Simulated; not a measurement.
# NaVF3 with antiparallel moments: spectral function in the small cell's zone, part 2 of 3

Aim: the bands of NaVF3 with antiparallel moments unfolded onto the small cell's zone, to see what the magnetic order does to them.

DFT, r2SCAN+U, plane-wave PAW, default files, scalar-relativistic.

So far: Set-up; Effective bands.

**2. Effective bands (continued)**

Peaks of A(k,E) at the labelled points: for each region the eleven nearest the zero at most, each over 6 % of that point's highest, and the highest may be left out; weight and spread sum the levels within three half widths or 0.3 eV, so near peaks share levels. Peaks of the spectral function:

```csv
point,weight on,E (eV),A (1/eV),weight near the peak,rms spread of levels (eV)
Γ,total,-7.02,18.92,5.985,0.036
Γ,total,-5.6,27.85,12,0.068
Γ,total,-1.12,3.866,1.006,0
Γ,total,-0.82,7.16,2.166,0
Γ,total,1.18,6.383,1.991,0
Γ,total,3.44,4.616,1.948,0.065
Γ,total,4.2,3.522,0.927,0
Γ,total,4.68,6.91,3.777,0.104
Γ,total,4.84,7.267,3.777,0.104
X,total,-5.82,10.53,8.943,0.208
X,total,-5.6,14.45,5.952,0.1
X,total,-0.78,3.852,1.081,0
X,total,-0.46,4.127,2.08,0.109
X,total,-0.26,4.122,2.08,0.109
X,total,3.78,12.12,5.165,0.106
X,total,4.76,4.084,2.257,0.097
X,total,4.94,5.83,3.258,0.155
X,total,5.14,4.719,2.431,0.106
X,total,5.44,4.772,2.287,0.144
M,total,-7,7.773,3.966,0.14
M,total,-6.46,9.025,2.972,0.082
M,total,-6.1,19.9,7.994,0.089
M,total,-5.18,6.747,1.997,0
M,total,-0.78,3.317,0.919,0
M,total,-0.46,3.962,1.92,0.109
M,total,-0.26,3.623,1.92,0.109
M,total,3.56,2.456,0.835,0.091
M,total,4.94,9.484,4.742,0.14
M,total,5.44,3.4,1.713,0.143
R,total,-7.18,16.39,9.878,0.133
R,total,-7,18.67,9.074,0.101
R,total,-5.18,17.72,5.995,0.03
R,total,-0.22,6.439,2.849,0.107
R,total,-0.02,4.211,2.849,0.107
R,total,5.38,15.47,5.614,0.086
```

Edge weights, by row:

```csv
state (among the solved points),E (eV),k1,k2,k3,weight
valence top,0,0,0.5,0.5,0.502
valence top,0,0.5,0.5,0.5,0.498
conduction bottom,1.178,0,0,0,0.995
```

The DOS has structure finer than the step of the table below, so its rows give means over 2 eV, whole bins alone (the curve runs from -28.0 to 5.08 eV). Peaks (eV: height): total -26.2: 56.7, -25.6: 39.0, -6.9: 30.1, -5.6: 28.2; F 2p -6.9: 27.4, -5.6: 27.8; V 3d -0.6: 8.08, -0.3: 8.34, 3.9: 4.17, 5.0: 12.3; V 4s -25.8: 0.874, -7.6: 0.407, 3.1: 0.297, 4.2: 0.415; Na 3s 2.2: 0.483, 3.1: 0.978, 4.2: 1.76, 4.7: 1.66.

* holds the states left over by the projection beside any projected weight of its own, shared among the starred shells. DOS against E, zero at the valence-band maximum; means over each step; 7 of 9 lines; values in states/eV/cell:

```csv
E (eV),total,F 2p,V 3d,V 4s,Na 3s,V 4p*,Na 3p*
-26,12.0,0.00292,0.0894,0.145,0.0513,0.0339,0
-24,0,0,0,0,0,0,0
-22,0,0,0,0,0,0,0
-20,0,0,0,0,0,0,0
-18,0,0,0,0,0,0,0
-16,0,0,0,0,0,0,0
-14,0,0,0,0,0,0,0
-12,0,0,0,0,0,0,0
-10,0,0,0,0,0,0,0
-8,3.55,3.15,0.217,0.125,0.0351,0.0171,0.00807
-6,14.4,13.8,0.461,0.0124,0.0815,0.0675,0.0427
-4,0.00795,0.00793,0,0,0,9.9e-6,9.8e-6
-2,0.0676,0.00150,0.0660,0,2.7e-6,6.0e-5,6.0e-5
0,2.93,0.260,2.66,3.7e-4,0.00420,0.00592,0.00596
2,0.513,0.0269,0.0102,0.0833,0.328,0.00438,0.00400
4,4.66,0.241,2.95,0.230,1.00,0.0571,0.0555
```

Sums over each group's atoms; a table of it gives point samples, which can step over narrow peaks. Table of DOS of the group by E, zero at the valence-band maximum; 7 of 8 lines; values in states/eV:

```csv
E (eV),F5: F 2p,F9: F 2p,V1: V 3d,V1: V 4s,Na3: Na 3s,F5: F 2s,F9: F 2s
-26,0.00207,0.00103,0.0398,0.448,0.154,3.16,1.66
-24,0,0,0,0,0,0,0
-22,0,0,0,0,0,0,0
-20,0,0,0,0,0,0,0
-18,0,0,0,0,0,0,0
-16,0,0,0,0,0,0,0
-14,0,0,0,0,0,0,0
-12,0,0,0,0,0,0,0
-10,0,0,0,0,0,0,0
-8,0.771,0.369,0.0112,0.135,2.5e-4,0.00219,0.00121
-6,8.80,4.46,0.379,0.0235,0.0792,0.0118,0.00612
-4,0,0,0,0,0,0,0
-2,0,0,0,0,0,0,0
0,0.120,0.0150,0.945,3.7e-5,0.00254,2.8e-5,0
2,0.0163,0.00851,0.00206,0.0768,0.344,0.0421,0.0212
4,0.186,0.132,3.37,0.291,1.34,0.107,0.0912
```

Simulated valence spectra by photon energy, shown to 13 eV, since a deeper line would dwarf them at some energies; the 100 % can be that line's tail at the edge; this run's widths, added to any smearing of the DOS itself: Gaussian 0.2 eV, Lorentzian 0.2 eV. Table of intensity by binding energy, zero at the valence-band maximum; values in % of the maximum within 13 eV:

```csv
binding energy (eV),21.2 eV,40.8 eV,400 eV,1486.7 eV,5950 eV
-1.0,0.511,0.541,0.742,0.703,0.653
-0.5,1.14,1.22,1.70,1.54,1.17
0.0,8.31,8.89,12.6,11.1,6.93
0.5,28.3,30.3,43.5,37.9,22.9
1.0,9.48,10.2,14.8,12.9,7.77
1.5,1.39,1.48,2.04,1.85,1.43
2.0,0.754,0.785,1.000,0.968,0.957
2.5,0.664,0.682,0.802,0.813,0.922
3.0,0.744,0.755,0.833,0.864,1.03
3.5,0.981,0.988,1.04,1.08,1.29
4.0,1.52,1.52,1.55,1.60,1.82
4.5,3.03,3.02,3.00,3.05,3.24
5.0,15.0,15.0,14.5,14.5,13.8
5.5,82.0,81.7,79.2,78.7,73.4
6.0,68.6,68.4,67.2,67.7,69.2
6.5,60.4,60.3,60.0,61.0,65.2
7.0,88.7,88.7,89.0,89.3,92.1
7.5,32.2,32.1,32.6,37.1,75.3
8.0,9.92,9.89,10.1,12.3,31.2
8.5,2.17,2.17,2.22,2.53,4.80
9.0,1.12,1.12,1.17,1.34,2.35
9.5,0.724,0.727,0.776,0.917,1.64
10.0,0.514,0.517,0.569,0.702,1.33
10.5,0.387,0.390,0.445,0.578,1.17
11.0,0.303,0.307,0.364,0.501,1.09
11.5,-,0.248,0.310,0.453,1.06
12.0,-,0.206,0.272,0.423,1.06
12.5,-,0.174,0.244,0.406,1.07
```

Maxima picked by a test of local sharpness, so broad peaks and shoulders can be missing; peaks within 0.45 eV of a curve's cut are left out. Valence peaks, by row:

```csv
photon energy (eV),binding energy (eV),height (% of the maximum within 13 eV),main shell,its share (%)
21.2,6.897,100,F 2p,94.36
21.2,5.647,94.7,F 2p,99.06
21.2,0.4471,28.52,V 3d,87.97
40.8,26.2,30.25,Na 2p,89.45
40.8,25.7,23.92,F 2s,82.02
40.8,6.897,100,F 2p,93.96
40.8,5.647,94.37,F 2p,98.99
40.8,0.4471,30.6,V 3d,88.85
400,26.15,410.1,Na 2p,83.16
400,25.7,415.4,F 2s,90.85
400,6.897,100,F 2p,90.45
400,5.647,91.63,F 2p,98.13
400,0.4471,43.84,V 3d,92.39
1487,25.7,1769,F 2s,97.11
1487,6.897,100,F 2p,89.12
1487,5.647,91.28,F 2p,97.06
1487,0.4471,38.24,V 3d,90.95
5950,25.7,7367,F 2s,98.7
5950,7.497,75.68,V 4s,54.65
5950,6.897,100,F 2p,79.43
5950,5.647,86.46,F 2p,91.32
5950,0.4471,23.12,V 3d,83.3
```

The intensity has structure finer than the step of the table below, so its rows give means over 1 eV, whole bins alone (the curve runs from -28.0 to 1.38 eV). Peaks (eV: height): V L-alpha -6.9: 20.2, -0.5: 99.9; F K -5.8: 99.8; F K, E along x -5.7: 100; F K, E along y -5.8: 99.6; F K, E along z -5.8: 99.6.

Shapes are the site's partial DOS without matrix elements, which overweights lines from ligand s bands. The intensity by emission energy less the core level's binding energy, zero at the valence-band maximum; means over each step; values in % of the unpolarised maximum:

```csv
emission energy less the core level's binding energy (eV),V L-alpha,F K,"F K, E along x","F K, E along y","F K, E along z"
-27,0.230,0.0256,0.0256,0.0256,0.0256
-26,2.53,0.0496,0.0496,0.0496,0.0496
-25,1.30,0.0327,0.0326,0.0327,0.0327
-24,0.0920,0.0279,0.0279,0.0279,0.0279
-23,0.0393,0.0309,0.0309,0.0309,0.0309
-22,0.0287,0.0349,0.0349,0.0349,0.0349
-21,0.0257,0.0398,0.0398,0.0398,0.0398
-20,0.0254,0.0459,0.0459,0.0459,0.0459
-19,0.0266,0.0535,0.0535,0.0535,0.0535
-18,0.0290,0.0632,0.0632,0.0632,0.0632
-17,0.0325,0.0758,0.0758,0.0758,0.0758
-16,0.0373,0.0926,0.0926,0.0926,0.0926
-15,0.0439,0.116,0.116,0.116,0.116
-14,0.0529,0.149,0.149,0.149,0.149
-13,0.0660,0.200,0.200,0.200,0.200
-12,0.0862,0.282,0.282,0.282,0.282
-11,0.121,0.432,0.433,0.432,0.432
-10,0.192,0.763,0.764,0.762,0.762
-9,0.434,2.18,2.18,2.18,2.18
-8,3.85,21.2,21.4,21.1,21.1
-7,17.2,83.6,83.4,83.7,83.7
-6,8.92,94.7,94.3,94.9,94.9
-5,1.63,41.6,42.0,41.4,41.4
-4,0.650,3.10,3.10,3.09,3.09
-3,1.04,0.963,0.963,0.962,0.962
-2,4.84,0.606,0.582,0.617,0.617
-1,59.5,1.92,1.70,2.03,2.03
0,56.5,2.15,2.35,2.05,2.05
```

The broadened DOS, unweighted empty DOS by E, zero at the valence-band maximum; read off at these points:

E (eV), broadened DOS, unweighted empty DOS (states/eV/cell) and a bar:
```
    -0.97       0.00 
    -0.67       0.00 
    -0.47       0.00 
    -0.17       0.00 
     0.03       0.00 
     0.33       0.00 
     0.63       0.00 
     0.83       0.01 
     1.13       0.07 
     1.43       0.22 #
     1.63       0.36 ##
     1.93       0.51 ###
     2.13       0.53 ###
     2.43       0.61 ###
     2.73       0.95 #####
     2.93       1.15 ######
     3.23       1.46 ########
     3.53       2.64 ##############
     3.73       3.79 #####################
     4.03       5.03 ############################
     4.23       4.95 ###########################
     4.53       5.47 ##############################
```

The spectra weight each projected shell by its atomic cross section (Dirac–Hartree–Slater) and angular factor, for linear light with the analyser at 30° from the polarisation. Broadening, on top of any smearing of the DOS itself: a Gaussian of 0.2 eV and a Lorentzian of 0.2 eV plus 0 times the binding energy (full widths), Fermi edge at 300 K. Curves are cut 10 eV under the photon energy, above any shell that the free atom's threshold puts out of reach, or at the lower edge of the window: 11.2 eV at 21.2 eV, 28 eV at 40.8 eV, 28 eV at 400 eV, 28 eV at 1486.7 eV and 28 eV at 5950 eV. A star in tables and legends marks shells that hold the states left over by the projection (0.3 % of the filled ones), a stand-in for orbitals that the files don't project on. Dipole terms alone, which is rough above 3 keV; no background, satellites or final-state effects.

How the area divides among the shells (%):

```csv
shell,21.2 eV,40.8 eV,400 eV,1486.7 eV,5950 eV
V 4s,0.0,0.1,0.2,0.6,1.7
V 3d,13.8,13.5,7.6,2.8,0.5
Na 2p,0.0,5.9,28.8,15.2,4.7
F 2s,0.0,5.0,35.9,69.7,89.7
F 2p,86.1,75.5,27.4,11.5,3.1
```

Cross sections used, in Mb an electron:

```csv
shell,21.2 eV,40.8 eV,400 eV,1486.7 eV,5950 eV
V 4s,0.075,0.061,0.0029,2.5e-4,1.2e-5
V 3d,2.0,1.9,0.013,1.4e-4,4.7e-7
Na 2p,-,0.74,0.028,4.4e-4,2.9e-6
F 2s,-,0.25,0.030,0.0014,3.0e-5
F 2p,2.0,1.6,0.0097,1.3e-4,6.9e-7
```

States with weight above 0.08 nearest the zero at Γ of the zone, within the window kept, -8.1 to 5.5 eV (levels that the program groups as degenerate share a row):

```csv
E (eV),"weight, total",spin
-1.13,0.50,down
-1.13,0.50,up
-0.81,1.08,down
-0.81,1.08,up
1.18,0.99,down
1.18,0.99,up
3.41,0.51,down
3.41,0.51,up
3.54,0.46,down
3.54,0.46,up
```

At this lattice the functional leaves a pressure of -3.8 GPa, which narrows the bands against the functional's own equilibrium.

**3. The host crystal**

System of this step: NaVF3. Symmetry: Pm-3m, No. 221, cubic system. Conventional cell: a = 4.168 Å, b = 4.168 Å, c = 4.168 Å, α = 90.00°, β = 90.00°, γ = 90.00°. V has 6 F at 2.08 Å nearest. Nearest to Na lie 12 F at 2.95 Å. Nearest to F lie 2 V at 2.08 Å. Farther neighbours and most contacts between anions are not listed.

The perfect host is the reference for the supercell.

input.yaml

```yaml
crystal:
  lattice:
    - [4.167837, 0.0, 0.0]
    - [0.0, 4.167837, 0.0]
    - [0.0, 0.0, 4.167837]
  atoms:
    - { symbol: V, position: [0.5, 0.5, 0.5], spin: 2.0 }
    - { symbol: Na, position: [0.0, 0.0, 0.0] }
    - { symbol: F, position: [0.5, 0.5, 0.0] }
    - { symbol: F, position: [0.5, 0.0, 0.5] }
    - { symbol: F, position: [0.0, 0.5, 0.5] }
magnetization:
  spin_polarized: true
kpoints:
  mp_grid: { grid: [8, 8, 8] }
  band_path:
    path:
      - [[0.0, 0.0, 0.0], [0.0, 0.5, 0.0], [0.5, 0.5, 0.0], [0.0, 0.0, 0.0], [0.5, 0.5, 0.5], [0.0, 0.5, 0.0]]
      - [[0.5, 0.5, 0.5], [0.5, 0.5, 0.0]]
    npoints: 11
scf:
  occupations: { method: fermi_dirac, width: 0.02 }
  n_extra_bands: 12
hamiltonian:
  xc: r2scan
  pseudopotentials: { kind: paw }
  hubbard: [{ species: V, l: d, u_eff: 1.6 }]
output:
  forces: true
  stress: true
  dos:
    projected: true
    de: 0.05
    e_range: [-30, 12]
    nscf_kmesh: { grid: [10, 10, 10] }
  fatbands: true
```

Run with:

```bash
$ dft run input.yaml --threads 4 --pin off --max-ram 12288MiB --backend cpu --events-out ev --progress --plain --runs-dir out
```

Numbers of over 12 decimals in the logs are rounded to 6 here.

Log:

```text
[...]
Crystal: 5 atoms, lattice volume = 72.399 Å³
Basis set: ecut = 500 eV, 1839 PW (Γ), exchange–correlation on 128×128×128 points (64 copies of the dense FFT grid, shifted against one another)
Bands: 34, of which v1, the nominal top of the filled ones, is band 22 counted from 1 (21 counted from 0)
Symmetry: 48 space group operations
[...]
k-points: 35 of 512
[...]
Starting moments: Σ|m| = 2 μB on 1 of 5 sites
[...]
SCF iter   1: F=—  HF=-6846.786337 eV  |F-HF|=—  |Δ(HF+E_count)|=         —  Δρ=1.76e-1 (↑1.76e-1 ↓1.03e-1)  dr2=5.35e1  dr2_τ=3.50e-1  dr2_m=1.63e0  M=3.000 μB ∫|m|=3.347 μB  β_m=1.00  ethr=3.10e-3  ⟨swp⟩=5.1  Hψ=9716  notcnv=0  defer=3
[...]
SCF iter  14: F=-6840.413873 eV  HF=-6840.413873 eV  |F-HF|=2.33e-8  |Δ(HF+E_count)|=   1.66e-7  Δρ=5.91e-6 (↑5.91e-6 ↓5.69e-6)  dr2=8.12e-8  dr2_τ=9.99e-10  dr2_m=4.48e-10  M=3.000 μB ∫|m|=3.039 μB  ethr=2.33e-10  ⟨swp⟩=8.2  Hψ=12132  notcnv=0
SCF 1 converged in 14 iterations: F = -6840.413873 eV  dr2 = 8.12e-8
[...]
NSCF: frozen V_eff on 68 k-points
[...]
SCF converged after 14 iterations
Magnetization: 3.0000 μB (23.0000 up, 20.0000 down)
Absolute magnetization: 3.0379 μB (∫|ρ↑−ρ↓|, with the PAW one-centre terms)
[...]
Per-site moments (μB) at R_I (Å): [(2.286587, 0.859616), (0.00104736, 1.215681), (0.027551, 0.859616), (0.027551, 0.859616), (0.027551, 0.859616)]
Free energy (F): -6840.413873 eV
[...]
Internal energy: -6840.413873 eV  (E = F + TS)
E sigma→0 (E₀):  -6840.413873 eV
Fermi energy:    6.562972 eV
[...]
--- Stress (GPa, compression-positive) ---
       -3.734640       0.000000       0.000000
        0.000000      -3.734640      -0.000000
        0.000000      -0.000000      -3.734640
  P = ⅓ Tr σ = -3.7346 GPa (-37.346 kbar)
--- Band table (eV; the first three rows and the last of 70) ---
  k-point 0 ↑: bands = [... 18 lower, 0.4293, 0.4293, 4.8738, 4.8738, 4.8738, 7.0465, 9.4124, 9.4124, ... 8 higher]
  k-point 1 ↑: bands = [... 18 lower, 0.4035, 0.4035, 4.8775, 4.9770, 4.9770, 7.2730, 9.4169, 9.5744, ... 8 higher]
  k-point 2 ↑: bands = [... 18 lower, 0.3840, 0.3840, 4.8865, 5.2182, 5.2182, 7.8724, 9.4275, 9.9236, ... 8 higher]
  k-point 34 ↓: bands = [... 18 lower, 0.8975, 0.8975, 11.4739, 11.6265, 11.6265, 11.6265, 12.5496, 12.5496, ... 8 higher]
Occupation matrices written to <dir>
```

Elapsed: 13 s, on 4 threads of AMD EPYC 9R14 (Zen 4), shared host; peak memory 0.73 GiB; 43 s of CPU time.

Numbers from this step:

| Item | Value |
| --- | --- |
| free energy | -6840.4139 eV |
| Fermi energy | 6.563 eV |
| magnetization | 3 μB |
| absolute magnetization | 3.038 μB |
| site moments | 2.287, 0.001047, 0.02755, 0.02755, 0.02755 μB |
| symmetry operations | 48 |
| pressure | -3.735 GPa |
| gap on the k-mesh | 1.024 eV |
| share of occupied states in no projected shell | 0.0034 of the occupied states in the window |
| gap on the path | 1.024 eV |
| least direct gap on the path | 2.173 eV |
| valence top on path | 0 eV |

(Continued in part 3 of 3.)

[Logs are printed without paths, hosts, clocks, repeated set-up lines and the standing remarks that a program may print on its own settings, such as how far it seeks lower states.]

[Hosts, paths, dates, database ids (printed as entryN), source tags and the programs' standing remarks are cut or masked in the printed files.]

[Maps of the electrostatic potential energy from the program leave out the sawtooth potential of an applied field or a dipole correction, so their vacuum need not be flat; work functions include it.]
